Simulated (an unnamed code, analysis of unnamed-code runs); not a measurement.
# Li3VO4 (Pmn2_1): the host for defect calculations

Before any defect goes in: Li3VO4 (Pmn2_1) at rest, and how it screens a charge.

Program: the unnamed code. Level of theory: plane-wave PAW DFT, LDA; relaxation of the host's cell and atoms, in the first sound run; inputs show where later runs differ. Results are calculated unless marked as measured.

**1. The structure**

The structure is orthorhombic, space group Pmn2_1 (No. 31). Conventional cell: a = 6.281 Å, b = 5.415 Å, c = 4.915 Å, α = 90.00°, β = 90.00°, γ = 90.00°. Nearest to Li lie 4 O at 1.94 to 1.97 Å. Li has 4 O at 1.96 to 1.98 Å nearest. Nearest to V lie 4 O at 1.72 to 1.73 Å. Nearest to O lie 1 V at 1.73 Å and 3 Li at 1.95 to 1.97 Å. O has 1 V at 1.72 Å and 3 Li at 1.94 to 1.96 Å nearest. Nearest to O lie 1 V at 1.72 Å and 3 Li at 1.95 to 1.98 Å. Farther neighbours and most contacts between anions are not listed.

**2. Host cell relaxation**

Cell and atoms are relaxed together, until forces and stress fall under their thresholds.

Contents of cell/input.yaml:

```yaml
crystal:
  lattice:
    - [6.2807193, 0.0, 0.0]
    - [0.0, 5.4150442, 0.0]
    - [0.0, 0.0, 4.9145493]
  atoms:
    - { symbol: Li, position: [0.24705874, 0.66752214, 0.00990772] }
    - { symbol: Li, position: [0.25294126, 0.33247786, 0.50990772] }
    - { symbol: Li, position: [0.74705874, 0.33247786, 0.50990772] }
    - { symbol: Li, position: [0.75294126, 0.66752214, 0.00990772] }
    - { symbol: Li, position: [0.5, 0.16595634, 0.01162805] }
    - { symbol: Li, position: [0.0, 0.83404366, 0.51162805] }
    - { symbol: V, position: [0.0, 0.16940659, 0.00100965] }
    - { symbol: V, position: [0.5, 0.83059341, 0.50100965] }
    - { symbol: O, position: [0.22611911, 0.32017693, 0.11110106] }
    - { symbol: O, position: [0.0, 0.17236774, 0.6513642] }
    - { symbol: O, position: [0.77388089, 0.32017693, 0.11110106] }
    - { symbol: O, position: [0.27388089, 0.67982307, 0.61110106] }
    - { symbol: O, position: [0.72611911, 0.67982307, 0.61110106] }
    - { symbol: O, position: [0.5, 0.13306736, 0.60977654] }
    - { symbol: O, position: [0.0, 0.86693264, 0.10977654] }
    - { symbol: O, position: [0.5, 0.82763226, 0.1513642] }
basis:
  ecutwfc: 420
  xc_grid: 2
hamiltonian:
  xc: lda
kpoints:
  mp_grid: { grid: [5, 5, 6] }
scf:
  occupations: { method: fixed }
  max_iter: 100
relax:
  f_tol: 0.005
  max_steps: 60
  cell: {}
output:
  forces: true
  stress: true
checkpoint:
  write: "../cell.run"
  compress: false
  write_wavefunctions: false
  write_every: 100000
```

Command:

```console
$ dft run input.yaml --threads 12 --pin off --max-ram 56524MiB --backend cuda --events-out ev --progress --plain --runs-dir out
```

Numbers of over 12 decimals in the logs are rounded to 6 here.

Log:

```text
Engine: dft, aarch64-unknown-linux-gnu
[...]
Pseudopotential: Li, paw, valence charge 3, recommended cutoff 420 eV (normal), Li.paw
Pseudopotential: V, paw, valence charge 13, recommended cutoff 420 eV (normal), V.paw
Pseudopotential: O, paw, valence charge 6, recommended cutoff 420 eV (normal), O.paw
Functional definition: SPW92
[...]
Crystal: 16 atoms, lattice volume = 167.146 Å³
Basis set: ecut = 420 eV, 3255 PW (Γ), exchange–correlation on 90×80×72 points (8 copies of the dense FFT grid, shifted against one another)
Bands: 62, of which v1, the nominal top of the filled ones, is band 46 counted from 1 (45 counted from 0)
[...]
Space group: Pmn21 (ITA 31), of the structure as read, at distance tolerance 5.5e-5 Å
[...]
relax step   1: F+E_penalty+E_count = -11391.35376426 eV  Δ(F+E_penalty+E_count) = +0.000e0 eV  max|allowed force component| = 5.693e-1 eV/Å  Δτ_max = 0.0000 Å  P = -5.517 GPa  Ω = 167.146 Å³  (9 SCF  [...]
[...]
Crystal: 16 atoms, lattice volume = 163.471 Å³
Basis set: ecut = 420 eV, 3193 PW (Γ), exchange–correlation on 90×80×72 points (8 copies of the dense FFT grid, shifted against one another)
[...]
automatic band count: iteration 1 solves 54 bands in place of 62: the levels show a gap, and the empty bands left out lie too high to hold charge; the band table lists the bands solved (type scf.n_ext [...]
[...]
SCF 2 converged in 7 iterations: F = -11391.465021 eV  dr2 = 1.21e-7
[...]
relax step   8: F+E_penalty+E_count = -11391.48384954 eV  Δ(F+E_penalty+E_count) = +3.276e-3 eV  max|allowed force component| = 4.372e-3 eV/Å  Δτ_max = 0.0000 Å  P = -0.039 GPa  Ω = 158.751 Å³  stress [...]
[...]
--- Stress (GPa, compression-positive) ---
       -0.048361       0.000000      -0.000000
        0.000000      -0.034465       0.000000
       -0.000000       0.000000      -0.035107
  P = ⅓ Tr σ = -0.0393 GPa (-0.393 kbar)
--- Band table (eV; the first three rows and the last of 36) ---
[...]
--- Relaxed structure (6 steps of the walk, 6 accepted, 2 SCFs on fresh bases) ---
[...]
```

Run time: 5.8 s. Hardware: 1 × NVIDIA GB200 with 12 threads of Arm Neoverse V2, shared host; peak memory 1.2 GiB; 22 s of CPU time.

Step by step:

```csv
step,energy less that of the first step (eV),largest force component (eV/Å),pressure (GPa),volume (Å³)
1,0.0000,0.5693,-5.52,167.15
2,-0.1113,0.1788,-2.54,163.47
3,-0.1606,0.0266,0.17,159.30
4,-0.1601,0.0052,0.01,159.42
5,-0.1602,0.0016,0.00,159.40
6,-0.1293,0.0016,-0.33,159.40
7,-0.1334,0.0042,-0.02,158.75
8,-0.1301,0.0044,-0.04,158.75
```

The log counts 2 steps on a newly chosen plane-wave basis, not all of them marked here; energy and pressure can jump at such steps.

```csv
"conventional cell, symmetrised",before,after,change
a (Å),6.281,6.188,-1.5 %
b (Å),5.415,5.328,-1.6 %
c (Å),4.915,4.815,-2.0 %
volume (Å³/atom),10.45,9.92,-5.0 %
```

The atoms that moved most (Å, as changes of fractional coordinates times the final cell):

```csv
atom,dx,dy,dz,length
Li6,0.000,-0.018,-0.002,0.018
Li5,0.000,0.018,-0.002,0.018
O10,0.000,-0.006,-0.013,0.014
O16,0.000,0.006,-0.013,0.014
O14,0.000,0.012,0.001,0.012
O15,0.000,-0.012,0.001,0.012
O12,-0.006,-0.003,0.001,0.007
O9,0.006,0.003,0.001,0.007
```

This step gave:

| Property | Result |
| --- | --- |
| pressure | -0.03931 GPa |

The relaxation ends with a largest force component of 0.0044 eV/Å and a pressure of -0.04 GPa.

**3. Dielectric tensors of the host**

The response to a uniform electric field gives the electronic dielectric tensor.

This step: plane-wave PAW DFPT, PBEsol; dielectric tensors, Born charges and zone-centre modes of the host (unnamed code).

Contents of eps/input.yaml:

```yaml
crystal:
  lattice:
    - [6.1884975682, 0.0, 0.0]
    - [0.0, 5.3281037854, 0.0]
    - [0.0, 0.0, 4.8145771048]
  atoms:
    - { symbol: Li, position: [0.2474249587, 0.6671770505, 0.0108649584] }
    - { symbol: Li, position: [0.2525750413, 0.3328229495, 0.5108649584] }
    - { symbol: Li, position: [0.7474249587, 0.3328229495, 0.5108649584] }
    - { symbol: Li, position: [0.7525750413, 0.6671770505, 0.0108649584] }
    - { symbol: Li, position: [0.5, 0.1693582874, 0.0112902956] }
    - { symbol: Li, position: [0.0, 0.8306417126, 0.5112902956] }
    - { symbol: V, position: [0.0, 0.168932656, 0.0014975186] }
    - { symbol: V, position: [0.5, 0.831067344, 0.5014975186] }
    - { symbol: O, position: [0.2270664547, 0.3207498953, 0.1112662307] }
    - { symbol: O, position: [0.0, 0.1712201907, 0.6487196309] }
    - { symbol: O, position: [0.7729335453, 0.3207498953, 0.1112662307] }
    - { symbol: O, position: [0.2729335453, 0.6792501047, 0.6112662307] }
    - { symbol: O, position: [0.7270664547, 0.6792501047, 0.6112662307] }
    - { symbol: O, position: [0.5, 0.1352886477, 0.6100261764] }
    - { symbol: O, position: [0.0, 0.8647113523, 0.1100261764] }
    - { symbol: O, position: [0.5, 0.8287798093, 0.1487196309] }
basis:
  ecutwfc: 420
hamiltonian:
  xc: pbesol
kpoints:
  mp_grid: { grid: [4, 5, 5] }
scf:
  occupations: { method: fixed }
  max_iter: 100
phonons:
  method: dfpt
  dielectric: true
  rigid_motions: translations
```

Log:

```text
[...]
Crystal: 16 atoms, lattice volume = 158.751 Å³
Basis set: ecut = 420 eV, 3069 PW (Γ), exchange–correlation on 96×72×72 points (8 copies of the dense FFT grid, shifted against one another)
Bands: 62, of which v1, the nominal top of the filled ones, is band 46 counted from 1 (45 counted from 0)
[...]
k-points: 51 of 100 (irreducible under 1 space group operation, time reversal used)
[...]
SCF iter   1: F=—  HF=-11493.266095 eV  |F-HF|=—  |Δ(HF+E_count)|=         —  Δρ=1.24e-2  dr2=1.92e-1  ethr=1.77e-3  ⟨swp⟩=4.0  Hψ=9479  notcnv=0  defer=612
[...]
SCF iter   2: F=—  HF=-11493.226007 eV  |F-HF|=—  |Δ(HF+E_count)|=   4.01e-2  Δρ=6.79e-3  dr2=7.96e-2  ethr=2.09e-4  ⟨swp⟩=2.0  Hψ=4663  notcnv=0  defer=687
[...]
SCF iter  13: F=—  HF=-11493.215831 eV  |F-HF|=—  |Δ(HF+E_count)|=  1.42e-10  Δρ=4.68e-7  dr2=4.06e-10  ethr=1.19e-12  ⟨swp⟩=2.0  Hψ=3062  notcnv=0  defer=612
SCF iter  14: F=-11493.215831 eV  HF=-11493.215831 eV  |F-HF|=3.27e-11  |Δ(HF+E_count)|=  4.00e-11  Δρ=1.45e-7  dr2=3.72e-11  ethr=1.00e-12  ⟨swp⟩=11.3  Hψ=17369  notcnv=0
SCF 1 converged in 14 iterations: F = -11493.215831 eV  dr2 = 3.72e-11
[...]
SCF converged after 14 iterations
[...]
```

Elapsed: 15 s, on 1 × NVIDIA GB200 with 12 threads; peak memory 3.9 GiB; 54 s of CPU time.

Electronic dielectric tensor:

```
3.32 0.00 0.00
0.00 3.19 0.00
0.00 0.00 3.41
```

Static dielectric tensor:

```
6.21 0.00 0.00
0.00 5.90 0.00
0.00 0.00 7.18
```

The principal values of the electronic dielectric tensor are 3.19, 3.32 and 3.41. The principal values of the static dielectric tensor are 5.90, 6.21 and 7.18.

**4. Primitive cell on a dense mesh**

A dense mesh gives the host's converged energy, against which the supercell's sampling is tested.

This step: plane-wave PAW DFT, LDA; single point of the host's primitive cell on a dense mesh (unnamed code).

dense/input.yaml, as its differences from eps/input.yaml of step 3:

```diff
@@ -24,12 +24,9 @@
   ecutwfc: 420
+  xc_grid: 2
 hamiltonian:
-  xc: pbesol
+  xc: lda
 kpoints:
-  mp_grid: { grid: [4, 5, 5] }
+  mp_grid: { grid: [5, 5, 6] }
 scf:
-  occupations: { method: fixed }
-  max_iter: 100
-phonons:
-  method: dfpt
-  dielectric: true
-  rigid_motions: translations
+  occupations: { method: fermi_dirac, width: 0.01 }
+  max_iter: 80
```

Log:

```text
[...]
Crystal: 16 atoms, lattice volume = 158.751 Å³
Basis set: ecut = 420 eV, 3069 PW (Γ), exchange–correlation on 90×72×72 points (8 copies of the dense FFT grid, shifted against one another)
Bands: 62, of which v1, the nominal top of the filled ones, is band 46 counted from 1 (45 counted from 0)
[...]
k-points: 36 of 150 (time reversal used)
[...]
SCF iter   2: F=—  HF=-11391.518189 eV  |F-HF|=—  |Δ(HF+E_count)|=   8.37e-2  Δρ=1.11e-2  dr2=1.98e-1  ethr=3.98e-4  ⟨swp⟩=2.6  Hψ=3878  notcnv=0  defer=432
[...]
SCF iter   8: F=—  HF=-11391.483849 eV  |F-HF|=—  |Δ(HF+E_count)|=   1.60e-6  Δρ=9.73e-6  dr2=1.94e-7  ethr=2.53e-9  ⟨swp⟩=2.7  Hψ=3240  notcnv=0  defer=180
SCF iter   9: F=-11391.483849 eV  HF=-11391.483850 eV  |F-HF|=4.51e-8  |Δ(HF+E_count)|=   1.02e-7  Δρ=5.63e-6  dr2=6.03e-8  ethr=1.73e-10  ⟨swp⟩=2.0  Hψ=3780  notcnv=0
SCF 1 converged in 9 iterations: F = -11391.483849 eV  dr2 = 6.03e-8
[...]
SCF converged after 9 iterations
Free energy (F): -11391.483849 eV
[...]
Fermi energy:    5.331889 eV
[...]
```

The job ended after 1.6 s (1 × NVIDIA GB200 with 12 threads; peak memory 1.1 GiB).

**5. Self-consistent run**

This step: plane-wave PAW DFT, LDA; single point of the defect-free supercell, a test of its k-points (unnamed code).

System of this step: Li3VO4 (Pmn2_1). The cell holds 256 atoms: 96 Li, 32 V and 128 O. Cell: a = 14.362 Å, b = 15.682 Å, c = 16.332 Å, α = 53.3°, β = 61.0°, γ = 65.7°.

Contents of pristine.sampling/input.yaml:

```yaml
crystal:
  lattice:
    - [0.0, 10.6562075708, 9.6291542096]
    - [12.3769951364, 0.0, 9.6291542096]
    - [12.3769951364, 10.6562075708, 0.0]
  atoms:
    - { symbol: Li, position: [0.1076542626, 0.3977782166, 0.2259342627] }
    - { symbol: Li, position: [0.3576542626, 0.1477782166, 0.4759342627] }
    - { symbol: Li, position: [0.1477782166, 0.1076542626, 0.018633258] }
    - { symbol: Li, position: [0.3977782166, 0.3576542626, 0.268633258] }
    - { symbol: Li, position: [0.0240657373, 0.231366742, 0.1423457374] }
    - { symbol: Li, position: [0.2740657373, 0.481366742, 0.3923457374] }
    - { symbol: Li, position: [0.231366742, 0.2740657373, 0.1022217834] }
    - { symbol: Li, position: [0.481366742, 0.0240657373, 0.3522217834] }
    - { symbol: Li, position: [0.1701621458, 0.335483002, 0.414516998] }
    - { symbol: Li, position: [0.4201621458, 0.0854830021, 0.164516998] }
    - { symbol: Li, position: [0.0854830021, 0.1701621458, 0.3298378542] }
    - { symbol: Li, position: [0.335483002, 0.4201621458, 0.0798378543] }
    - { symbol: V, position: [0.0426075436, 0.4581412156, 0.0418587844] }
    - { symbol: V, position: [0.2926075436, 0.2081412156, 0.2918587844] }
    - { symbol: V, position: [0.2081412156, 0.0426075436, 0.2073924564] }
    - { symbol: V, position: [0.4581412156, 0.2926075436, 0.4573924564] }
    - { symbol: O, position: [0.0512374178, 0.0043956976, 0.1091375298] }
    - { symbol: O, position: [0.3012374178, 0.2543956976, 0.3591375298] }
    - { symbol: O, position: [0.2049849554, 0.11937486, 0.38062514] }
    - { symbol: O, position: [0.4549849554, 0.36937486, 0.13062514] }
    - { symbol: O, position: [0.1647706452, 0.3908624702, 0.4956043024] }
    - { symbol: O, position: [0.4147706452, 0.1408624702, 0.2456043024] }
    - { symbol: O, position: [0.0043956976, 0.3012374178, 0.3352293548] }
    - { symbol: O, position: [0.2543956976, 0.0512374178, 0.0852293548] }
    - { symbol: O, position: [0.1408624702, 0.1647706452, 0.1987625822] }
    - { symbol: O, position: [0.3908624702, 0.4147706452, 0.4487625822] }
    - { symbol: O, position: [0.061328706, 0.2436843822, 0.0063156178] }
    - { symbol: O, position: [0.311328706, 0.4936843822, 0.2563156178] }
    - { symbol: O, position: [0.2436843822, 0.311328706, 0.188671294] }
    - { symbol: O, position: [0.4936843822, 0.061328706, 0.438671294] }
[... 220 atom lines left out ...]
    - { symbol: O, position: [0.561328706, 0.7436843822, 0.5063156178] }
    - { symbol: O, position: [0.8113287061, 0.9936843822, 0.7563156178] }
    - { symbol: O, position: [0.7436843822, 0.8113287061, 0.688671294] }
    - { symbol: O, position: [0.9936843822, 0.561328706, 0.938671294] }
    - { symbol: O, position: [0.61937486, 0.9549849554, 0.7950150446] }
    - { symbol: O, position: [0.86937486, 0.7049849554, 0.5450150446] }
basis:
  ecutwfc: 420
  xc_grid: 2
hamiltonian:
  xc: lda
kpoints:
  mp_grid: { grid: [1, 1, 1] }
scf:
  occupations: { method: fermi_dirac, width: 0.01 }
  max_iter: 80
```

Log:

```text
[...]
Crystal: 256 atoms, lattice volume = 2540.014 Å³
Basis set: ecut = 420 eV, 49591 PW (Γ), exchange–correlation on 192×216×240 points (8 copies of the dense FFT grid, shifted against one another)
Bands: 992, of which v1, the nominal top of the filled ones, is band 736 counted from 1 (735 counted from 0)
[...]
k-points: 1
[...]
SCF iter   9: F=—  HF=-182263.713250 eV  |F-HF|=—  |Δ(HF+E_count)|=   1.41e-6  Δρ=5.84e-6  dr2=1.02e-6  ethr=6.79e-11  ⟨swp⟩=2.0  Hψ=1593  notcnv=0
SCF iter  10: F=-182263.713250 eV  HF=-182263.713250 eV  |F-HF|=5.84e-7  |Δ(HF+E_count)|=   4.94e-8  Δρ=5.32e-6  dr2=6.42e-7  ethr=6.79e-11  ⟨swp⟩=2.0  Hψ=1593  notcnv=0
SCF 1 converged in 10 iterations: F = -182263.713250 eV  dr2 = 6.42e-7
[...]
SCF converged after 10 iterations
Free energy (F): -182263.713250 eV
[...]
Fermi energy:    5.341357 eV
[...]
```

The job ended after 3 s (1 × NVIDIA GB200 with 12 threads; peak memory 1.5 GiB).

This step gave:

- energy over dense mesh: 1.11e-4 eV/atom

**6. Defect free supercell relaxed from its symmetric sites**

This cell, the one that will hold the defects, is built from the relaxed host. Its coarser k-points can move the atoms a little, so it is relaxed from the symmetric sites, as the reference for the test of stability.

This step: plane-wave PAW DFT, LDA; relaxation of the defect-free supercell from its symmetric sites (unnamed code).

pristine.symmetric/input.yaml, as its differences from pristine.sampling/input.yaml of step 5:

```diff
@@ -53 +53,12 @@
   max_iter: 80
+output:
+  forces: true
+relax:
+  f_tol: 0.01
+  max_steps: 60
+  escape_saddle: false
+checkpoint:
+  write: "../pristine.symmetric.run"
+  compress: false
+  write_wavefunctions: false
+  write_every: 100000
```

Log:

```text
[...]
Crystal: 256 atoms, lattice volume = 2540.014 Å³
Basis set: ecut = 420 eV, 49591 PW (Γ), exchange–correlation on 192×216×240 points (8 copies of the dense FFT grid, shifted against one another)
Bands: 992, of which v1, the nominal top of the filled ones, is band 736 counted from 1 (735 counted from 0)
[...]
SCF 1 converged in 9 iterations: F = -182263.713250 eV  dr2 = 8.71e-7
[...]
relax step   1: F+E_penalty+E_count = -182263.71324963 eV  Δ(F+E_penalty+E_count) = +0.000e0 eV  max|allowed force component| = 4.646e-3 eV/Å  Δτ_max = 0.0000 Å  (9 SCF iters, dr2 threshold 2.50e-6 eV [...]
[...]
SCF iter   2: F=—  HF=-182263.713250 eV  |F-HF|=—  |Δ(HF+E_count)|=   2.08e-8  Δρ=5.21e-6  dr2=7.76e-7  ethr=5.84e-11  ⟨swp⟩=3.0  Hψ=1406  notcnv=0  defer=192
SCF iter   3: F=-182263.713250 eV  HF=-182263.713250 eV  |F-HF|=7.22e-9  |Δ(HF+E_count)|=   9.05e-8  Δρ=1.38e-6  dr2=7.72e-8  ethr=6.79e-12  ⟨swp⟩=2.0  Hψ=2657  notcnv=0
SCF 2 converged in 3 iterations: F = -182263.713250 eV  dr2 = 7.72e-8
relax step   2: F+E_penalty+E_count = -182263.71325019 eV  Δ(F+E_penalty+E_count) = -5.595e-7 eV  max|allowed force component| = 4.694e-3 eV/Å  Δτ_max = 0.0000 Å  (3 SCF iters, accepted)
SCF converged after 3 iterations
[...]
```

Wall time 4.2 s (1 × NVIDIA GB200 with 12 threads); peak memory 1.6 GiB.

Hardly anything moved in the relaxation; the energy changed by under 0.2 meV an atom.

**7. Defect free supercell relaxed from displaced atoms**

This step: plane-wave PAW DFT, LDA; relaxation of the defect-free supercell from random displacements, a test of the host's stability (unnamed code).

pristine.rattled/input.yaml, as its differences from pristine.symmetric/input.yaml of step 6:

```diff
@@ -57,6 +57,6 @@
   f_tol: 0.01
-  max_steps: 60
-  escape_saddle: false
+  max_steps: 120
+  random_displacement: { amplitude: 0.08, seed: 57 }
 checkpoint:
-  write: "../pristine.symmetric.run"
+  write: "../pristine.rattled.run"
   compress: false
```

Log:

```text
[...]
Crystal: 256 atoms, lattice volume = 2540.014 Å³
Basis set: ecut = 420 eV, 49591 PW (Γ), exchange–correlation on 192×216×240 points (8 copies of the dense FFT grid, shifted against one another)
Bands: 992, of which v1, the nominal top of the filled ones, is band 736 counted from 1 (735 counted from 0)
[...]
k-points: 1
[...]
relax step   1: F+E_penalty+E_count = -182248.38926888 eV  Δ(F+E_penalty+E_count) = +0.000e0 eV  max|allowed force component| = 7.271e0 eV/Å  Δτ_max = 0.0000 Å  (12 SCF iters, dr2 threshold 2.50e-6 eV [...]
[...]
SCF iter   2: F=—  HF=-182259.233827 eV  |F-HF|=—  |Δ(HF+E_count)|=   2.90e-1  Δρ=4.95e-3  dr2=4.59e-1  ethr=1.12e-4  ⟨swp⟩=11.0  Hψ=1376  notcnv=0  defer=232
[...]
SCF iter   8: F=-182259.134620 eV  HF=-182259.134654 eV  |F-HF|=3.35e-5  |Δ(HF+E_count)|=   7.77e-5  Δρ=4.86e-5  dr2=6.20e-5  ethr=6.79e-9  ⟨swp⟩=2.0  Hψ=2623  notcnv=0
SCF 2 converged in 8 iterations: F = -182259.134620 eV  dr2 = 6.20e-5
[...]
SCF 5 converged in 3 iterations: F = -182263.713182 eV  dr2 = 2.93e-8
relax step   5: F+E_penalty+E_count = -182263.71318247 eV  Δ(F+E_penalty+E_count) = -1.046e-7 eV  max|allowed force component| = 9.592e-3 eV/Å  Δτ_max = 0.0000 Å  (3 SCF iters, accepted)
SCF converged after 3 iterations
[...]
```

The job ended after 10 s (1 × NVIDIA GB200 with 12 threads; peak memory 1.7 GiB; 22 s of CPU time).

Relaxation path:

```csv
step,energy less that of the first step (eV),largest force component (eV/Å)
1,0.0000,7.2709
2,-10.7454,3.2832
3,-15.3007,0.0916
4,-15.3239,0.0096
5,-15.3239,0.0096
```

The relaxation ends 60 meV an atom lower than the displaced start, with a largest force component of 0.0096 eV/Å.

**8. Outcome**

* primitive cell vectors, lengths: 6.188, 5.328, 4.815 Å
* electronic dielectric constant: principal values (3.19, 3.32, 3.41)
* static dielectric constant: principal values (5.90, 6.21, 7.18)
* gap on the k-mesh of the response run (PBEsol): 4.17 eV
* supercell relaxed in its symmetry less the displaced and relaxed one: 0.000 eV
* energy an atom at the zone centre alone less that on the dense mesh: 0.000 eV

Step 7: The energy fell by 15.324 eV from the randomly displaced start; the atoms end within 0.005 Å of the sites as typed, once the mean shift is taken out. The displaced cell ends within 0.01 eV of the symmetric one relaxed in its symmetry, so no lower structure shows in this supercell. The k-mesh can miss the band edges, so this gap is an upper bound at this level. All at zero temperature.

[Logs are printed without paths, hosts, clocks, repeated set-up lines and the standing remarks that a program may print on its own settings, such as how far it seeks lower states.]

[Hosts, paths, dates, database ids (printed as entryN), source tags and the programs' standing remarks are cut or masked in the printed files.]

[Runs of the host that timed out are not shown.]

[For some hosts the program warned that the k-mesh of the response run may be too coarse for force constants and the static dielectric constant; such warnings are not always shown.]
